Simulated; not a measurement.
# Angle-resolved view of the (211) face of bcc Ba (8-atom slab), part 3 of 4

Aim: the bands that angle-resolved photoemission would see on the (211) face of bcc Ba (8-atom slab), and the vacuum level. Spin–orbit coupling is left out of the bands unless a step names it.

DFT, PBE, plane-wave PAW, default files, scalar-relativistic.

So far. Step 2 (The crystal that the slab is cut from): At the Fermi level the DOS is 1.20 states/eV a cell.

## (4) Bands by layer (continued)

Window up to 2.3 eV. Shell moments, by row:

```
element  shell  occupied states an atom  centre of occupied part (eV)  rms width of occupied part (eV)  centre up to the window's top (eV)  rms width up to the window's top (eV)
     Ba     5s                    1.977                           -29                           0.2946                                 -29                                 0.2946
     Ba     6s                    1.432                        -1.688                            4.079                              -1.308                                  3.883
     Ba     5p                    5.963                        -14.18                           0.3187                              -14.18                                 0.3187
     Ba    5d*                   0.5956                       -0.3666                           0.3014                              0.9781                                 0.7725
```

Broadened DOS, unweighted empty DOS against E, zero at the Fermi level; read off at these points:

```
E (eV)  broadened DOS, unweighted empty DOS (states/eV/cell)
 -0.93                                                9.8e-5
 -0.82                                                7.4e-4
 -0.72                                               0.00451
 -0.62                                                0.0224
 -0.53                                                0.0912
 -0.42                                                 0.306
 -0.33                                                 0.851
 -0.23                                                  1.98
 -0.12                                                  3.90
 -0.03                                                  6.59
  0.07                                                  9.77
  0.17                                                  13.1
  0.28                                                  16.2
  0.38                                                  19.3
  0.47                                                  22.2
  0.57                                                  25.0
  0.68                                                  27.3
  0.78                                                  28.5
  0.88                                                  28.4
  0.97                                                  26.9
  1.07                                                  24.2
  1.18                                                  20.9
  1.27                                                  17.6
  1.38                                                  14.7
  1.48                                                  12.7
  1.57                                                  11.7
  1.68                                                  11.4
  1.77                                                  11.9
```

The spectra weight each projected shell by its atomic cross section (Dirac–Hartree–Slater) and angular factor, for unpolarised light with the analyser at 60° from the beam. Broadening, on top of any smearing of the DOS itself: a Gaussian of 0.15 eV and a Lorentzian of 0.2 eV plus 0.03 times the binding energy (full widths), Fermi edge at 77 K. Each atom is damped by exp[−depth/(λ cos θ)], θ = 60° from the normal, λ from the universal curve. Curves are cut 10 eV under the photon energy, above any shell that the free atom's threshold puts out of reach, or at the lower edge of the window: 11.2 eV at 21.2 eV, 30 eV at 60 eV, 30 eV at 1486.7 eV and 30 eV at 5950 eV. A star in tables and legends marks shells that hold the states left over by the projection (6.0 % of the filled ones), a stand-in for orbitals that the files don't project on. Dipole terms alone, which is rough above 3 keV; no background, satellites or final-state effects.

How the area divides among the shells (%):

```
 shell  21.2 eV  60 eV  1486.7 eV  5950 eV
 Ba 5s      0.0   12.6       21.8     28.5
 Ba 6s      1.9    2.2        1.7      2.2
 Ba 5p      0.0   80.1       74.0     68.5
Ba 5d*     98.0    5.0        2.5      0.8
```

Cross sections used, in Mb an electron:

```
 shell  21.2 eV  60 eV  1486.7 eV  5950 eV
 Ba 5s        -  0.072     0.0014   1.1e-4
 Ba 6s    0.019  0.014     1.3e-4   9.7e-6
 Ba 5p        -   0.13     0.0014   7.3e-5
Ba 5d*      2.4  0.075     4.6e-4   8.2e-6
```

Regions along c: top from 19.2 to 26.2 Å, middle from 12.2 to 18.1 Å.

States with weight above 0.08 nearest the zero at (½,0) of the zone, within the window kept, -2.6 to 2.6 eV (levels that the program groups as degenerate share a row):

```
E (eV)  weight, total  weight, top  weight, middle
 -0.29           1.00         0.18            0.51
 -0.24           1.00         0.31            0.18
 -0.22           1.00         0.22            0.36
 -0.10           1.00         0.42            0.12
 -0.08           1.00         0.41            0.14
  0.16           1.00         0.27            0.43
  0.28           1.00         0.47            0.02
  0.28           1.00         0.43            0.08
  0.35           1.00         0.34            0.18
  0.42           1.00         0.34            0.24
```

States with weight above 0.08 nearest the zero at Γ of the zone, within the window kept, -2.6 to 2.6 eV (levels that the program groups as degenerate share a row):

```
E (eV)  weight, total  weight, top  weight, middle
 -0.53           1.00         0.35            0.16
 -0.29           1.00         0.28            0.25
 -0.16           1.00         0.30            0.37
  0.31           1.00         0.34            0.27
  0.45           1.00         0.24            0.40
  0.48           1.00         0.29            0.26
  0.54           1.00         0.23            0.33
  0.56           1.00         0.18            0.52
  0.63           1.00         0.30            0.19
  0.68           1.00         0.21            0.46
```

States with weight above 0.08 nearest the zero at (0,½) of the zone, within the window kept, -2.6 to 2.6 eV (levels that the program groups as degenerate share a row):

```
E (eV)  weight, total  weight, top  weight, middle
 -0.77           2.00         0.31            1.06
 -0.48           2.00         0.70            0.28
 -0.18           2.00         0.46            0.82
 -0.17           2.00         0.60            0.64
  0.14           2.00         0.39            0.90
  0.24           2.00         0.56            0.64
  0.65           2.00         0.56            0.69
  0.75           2.00         0.28            1.11
  0.98           2.00         0.53            0.62
  1.07           2.00         0.60            0.62
```

States with weight above 0.08 nearest the zero at (½,½) of the zone, within the window kept, -2.6 to 2.6 eV (levels that the program groups as degenerate share a row):

```
E (eV)  weight, total  weight, top  weight, middle
 -1.07           2.00         0.62            0.63
 -0.90           2.00         0.30            1.01
  0.19           2.00         0.94            0.04
  0.70           2.00         0.42            0.85
  0.78           2.00         0.71            0.43
  0.86           2.00         0.53            0.60
  0.93           2.00         0.49            0.77
  0.99           2.00         0.33            0.92
  1.08           2.00         0.63            0.50
  1.16           2.00         0.36            1.07
```

The largest force component on a free atom is 0.010 eV/Å, so the atoms are at rest for these settings too. At the Fermi level the DOS is 11.93 states/eV a cell.

## (5) A slab without images along the normal

Cutting the Coulomb interaction along the normal removes the images by another route.

The input, input.yaml:

```yaml
crystal:
  lattice:
    - [8.313120037, 0.0, 0.0]
    - [-10.5803345926, 3.7023458657, 0.0]
    - [0.0, 0.0, 30.3258407607]
  atoms:
    - { symbol: Ba, position: [0.1269207663, 0.1269207663, 0.7326960249] }
    - { symbol: Ba, position: [0.6933194955, 0.1933194955, 0.6683091218] }
    - { symbol: Ba, position: [0.4212812492, 0.4212812492, 0.6007798633] }
    - { symbol: Ba, position: [0.0833333332, 0.5833333332, 0.533742654] }
    - { symbol: Ba, position: [0.7500000002, 0.7500000002, 0.466257346] }
    - { symbol: Ba, position: [0.4120520842, 0.9120520842, 0.3992201367] }
    - { symbol: Ba, position: [0.1400138378, 0.1400138378, 0.3316908782] }
    - { symbol: Ba, position: [0.7064125671, 0.2064125671, 0.2673039751] }
  periodic: [true, true, false]
kpoints:
  mp_grid: { grid: [14, 14, 1] }
scf:
  occupations: { method: fermi_dirac, width: 0.05 }
  n_extra_bands: 28
hamiltonian:
  xc: pbe
  pseudopotentials: { kind: paw }
output:
  forces: true
  write_potential: true
  volumetric_format: []
  dos:
    projected: true
    de: 0.05
    e_range: [-30, 12]
    method: { smearing: { sigma: 0.15, scheme: gaussian } }
```

On the command line:

```bash
$ dft run input.yaml --threads 4 --pin off --max-ram 12288MiB --backend cpu --events-out ev --progress --plain --runs-dir out
```

Numbers of over 12 decimals in the logs are rounded to 6 here.

What it wrote:

```text
Warning: crystal.periodic: the lattice vector that does not repeat stood 0.000° off the slab's normal, 30.326 Å along it as the deck builds it. The run solves the slab on a vector along the normal, 52.027 Å long, with every atom where it was (on the deck's vector they left 16.21 Å outside them, and the widest stretch free of ions among them is 2.05 Å). A fractional position that the run reports is one of the run's ce [...]
crystal.periodic: the lattice vector that does not repeat stood 0.000° off the slab's normal, 30.326 Å along it as the deck builds it. The run solves the slab on a vector along the normal, 52.027 Å long, with every atom where it was (on the deck's vector they left 16.21 Å outside them, and the widest stretch free of ions among them is 2.05 Å). A fractional position that the run reports is one of the run's cell, which [...]
[...]
Crystal: 8 atoms, lattice volume = 1601.284 Å³
Basis set: ecut = 420 eV, 31297 PW (Γ), FFT grids on a1+a2, −2a1−a2, a3, exchange–correlation on 60×96×720 points (8 copies of the dense FFT grid, shifted against one another)
Bands: 68, of which v1, the nominal top of the filled ones, is band 40 counted from 1 (39 counted from 0)
Symmetry: 4 space group operations
[...]
k-points: 64 of 196
[...]
SCF iter   1: F=—  HF=-47594.932263 eV  |F-HF|=—  |Δ(HF+E_count)|=         —  Δρ=8.83e-4  dr2=1.71e-1  ethr=1.77e-3  ⟨swp⟩=17.6  Hψ=42870  notcnv=0  defer=340
[...]
SCF iter   8: F=-47594.929435 eV  HF=-47594.929435 eV  |F-HF|=4.95e-9  |Δ(HF+E_count)|=   9.86e-8  Δρ=6.15e-7  dr2=1.94e-8  ethr=1.25e-10  ⟨swp⟩=33.4  Hψ=45596  notcnv=0
SCF 1 converged in 8 iterations: F = -47594.929435 eV  dr2 = 1.94e-8
[...]
SCF converged after 8 iterations
Free energy (F): -47594.929435 eV
[...]
Internal energy: -47594.833911 eV  (E = F + TS)
E sigma→0 (E₀):  -47594.881673 eV
Entropy (-TS):   -0.095525 eV (-11.941 meV/atom)
Fermi energy:    -2.354239 eV
[...]
--- Forces (eV/Å), atoms counted from 1 ---
  atom   1  Ba     0.00564257    -0.00921428     0.00081666
  atom   2  Ba    -0.00608120     0.00993056    -0.00361315
  atom   3  Ba    -0.00137661     0.00224800    -0.00863605
  atom   4  Ba     0.00154141    -0.00251711     0.03536738
  atom   5  Ba    -0.00154141     0.00251711    -0.03536738
  atom   6  Ba     0.00137661    -0.00224800     0.00863605
  atom   7  Ba     0.00608120    -0.00993056     0.00361315
  atom   8  Ba    -0.00564257     0.00921428    -0.00081666
  max |Σ_I F_I| component: 1.30e-18 eV/Å
--- Band table (eV; the first three rows and the last of 64) ---
  k-point 0: bands = [... 36 lower, -3.0934, -2.8881, -2.6430, -2.5116, -2.0482, -1.9077, -1.8727, -1.8164, ... 24 higher]
  k-point 1: bands = [... 36 lower, -3.0455, -2.8367, -2.6145, -2.4731, -2.0989, -1.9476, -1.8567, -1.8433, ... 24 higher]
  k-point 2: bands = [... 36 lower, -2.9201, -2.7103, -2.5515, -2.4124, -2.1257, -2.0543, -1.8915, -1.8415, ... 24 higher]
  k-point 63: bands = [... 36 lower, -3.4243, -3.4243, -3.2554, -3.2554, -2.1605, -2.1605, -1.6531, -1.6531, ... 24 higher]
  the weakly bound empty levels are not read free of the cell's end (no_gap_told)
```

Run time: 3 min. Hardware: 4 threads of Arm Neoverse V1, shared host; peak memory 6.1 GiB; 12 min of CPU time.

Numbers from this step:

| Property | Result |
| --- | --- |
| Fermi energy | -2.354 eV |
| share of occupied states in no projected shell | 0.0597 of the occupied states in the window |

Simulated valence spectra by photon energy, shown to 13 eV, since a deeper line would dwarf them at some energies; the 100 % can be that line's tail at the edge; this run's widths, added to any smearing of the DOS itself: Gaussian 0.15 eV, Lorentzian 0.2 eV. Intensity against binding energy, zero at the Fermi level; values in % of the maximum within 13 eV:

```
binding energy (eV)  21.2 eV  40.8 eV  100 eV  1486.7 eV  8047.8 eV
               -1.0     1.63     1.80    2.12       2.09       2.45
               -0.5     4.88     5.05    5.23       5.34       5.46
                0.0     61.1     60.5    50.1       57.4       46.9
                0.5     67.6     70.0    96.1       80.7       99.1
                1.0     19.0     22.8    65.4       38.7       71.2
                1.5     4.99     7.77    37.7       18.4       40.7
                2.0     1.89     3.59    21.2       10.3       24.1
                2.5    0.851     1.64    8.46       4.71       10.8
                3.0    0.435    0.793    1.99       1.55       2.82
                3.5    0.293    0.623    1.17       1.15       1.90
                4.0    0.214    0.556   0.902       1.04       1.67
                4.5    0.163    0.530   0.781       1.01       1.61
                5.0    0.129    0.530   0.725       1.03       1.63
                5.5    0.105    0.548   0.708       1.09       1.71
                6.0   0.0866    0.582   0.718       1.17       1.84
                6.5   0.0729    0.631   0.750       1.29       2.02
                7.0   0.0622    0.698   0.802       1.44       2.25
                7.5   0.0537    0.785   0.878       1.63       2.54
                8.0   0.0468    0.897   0.980       1.88       2.92
                8.5   0.0412     1.04    1.12       2.19       3.41
                9.0   0.0365     1.24    1.30       2.61       4.06
                9.5   0.0326     1.50    1.54       3.18       4.92
               10.0   0.0293     1.86    1.89       3.97       6.13
               10.5   0.0265     2.38    2.38       5.11       7.88
               11.0   0.0240     3.16    3.13       6.85       10.5
               11.5        -     4.42    4.33       9.70       14.9
               12.0        -     6.66    6.49       14.9       22.9
               12.5        -     11.3    11.0       26.0       39.9
```

The planar mean, electrostatic potential oscillates, so the rows of the table below give means over windows of 2.02 Å about each position, cut where the curve ends. Its maxima inside the range that stand out by 2 % of the span (Å: eV): 9.1: -2.36, 11.1: -1.61, 13.2: -1.74, 15.2: -1.68, 17.2: -1.74, 19.2: -1.60, 21.2: -2.37. Its minima: 8.2: -4.28, 10.0: -3.94, 12.1: -3.94, 14.2: -3.96, 16.2: -3.96, 18.2: -3.94, 20.4: -3.93, 22.1: -4.29.

From the Fermi level. The planar mean, electrostatic potential by z; means over each step:

```
z (Å)  planar mean, electrostatic potential (eV)
 1.01                                       2.35
 3.03                                       2.35
 5.05                                       2.23
 7.07                                     -0.632
 9.09                                      -3.38
11.11                                      -2.85
13.13                                      -2.95
15.15                                      -2.92
17.17                                      -2.95
19.19                                      -2.86
21.21                                      -3.38
23.23                                     -0.710
25.25                                       2.22
27.27                                       2.35
29.29                                       2.35
31.31                                       2.35
33.33                                       2.35
35.35                                       2.35
37.37                                       2.35
39.39                                       2.35
41.41                                       2.35
43.43                                       2.35
45.45                                       2.35
47.47                                       2.35
49.49                                       2.35
51.51                                       2.35
```

Spectra as before, but with a recipe of its own (widths, and in some runs the light), which changes peak heights and what is resolved: Gaussian 0.15 eV, Lorentzian 0.2 eV plus 0 times the binding energy, linear light, analyser at 10°, emission 45° from the normal, Fermi edge at 300 K; some photon energies differ too.

The two runs compared:

```
                               quantity  this run  base run  difference
         work function, upper face (eV)     2.354    2.3545     -5.0e-4
         work function, lower face (eV)     2.354    2.3545     -5.0e-4
DOS at the Fermi level (states/eV/cell)    11.927    11.927      1.0e-4
```

The work function move by 0.00 eV at most against the base run, so this change doesn't matter for them.

[end of part 3 of 4]

[Logs are printed without paths, hosts, clocks, repeated set-up lines and the standing remarks that a program may print on its own settings, such as how far it seeks lower states.]

[Hosts, paths, dates, database ids (printed as entryN), source tags and the programs' standing remarks are cut or masked in the printed files.]

[Maps of the electrostatic potential energy from the program leave out the sawtooth potential of an applied field or a dipole correction, so their vacuum need not be flat; work functions include it.]
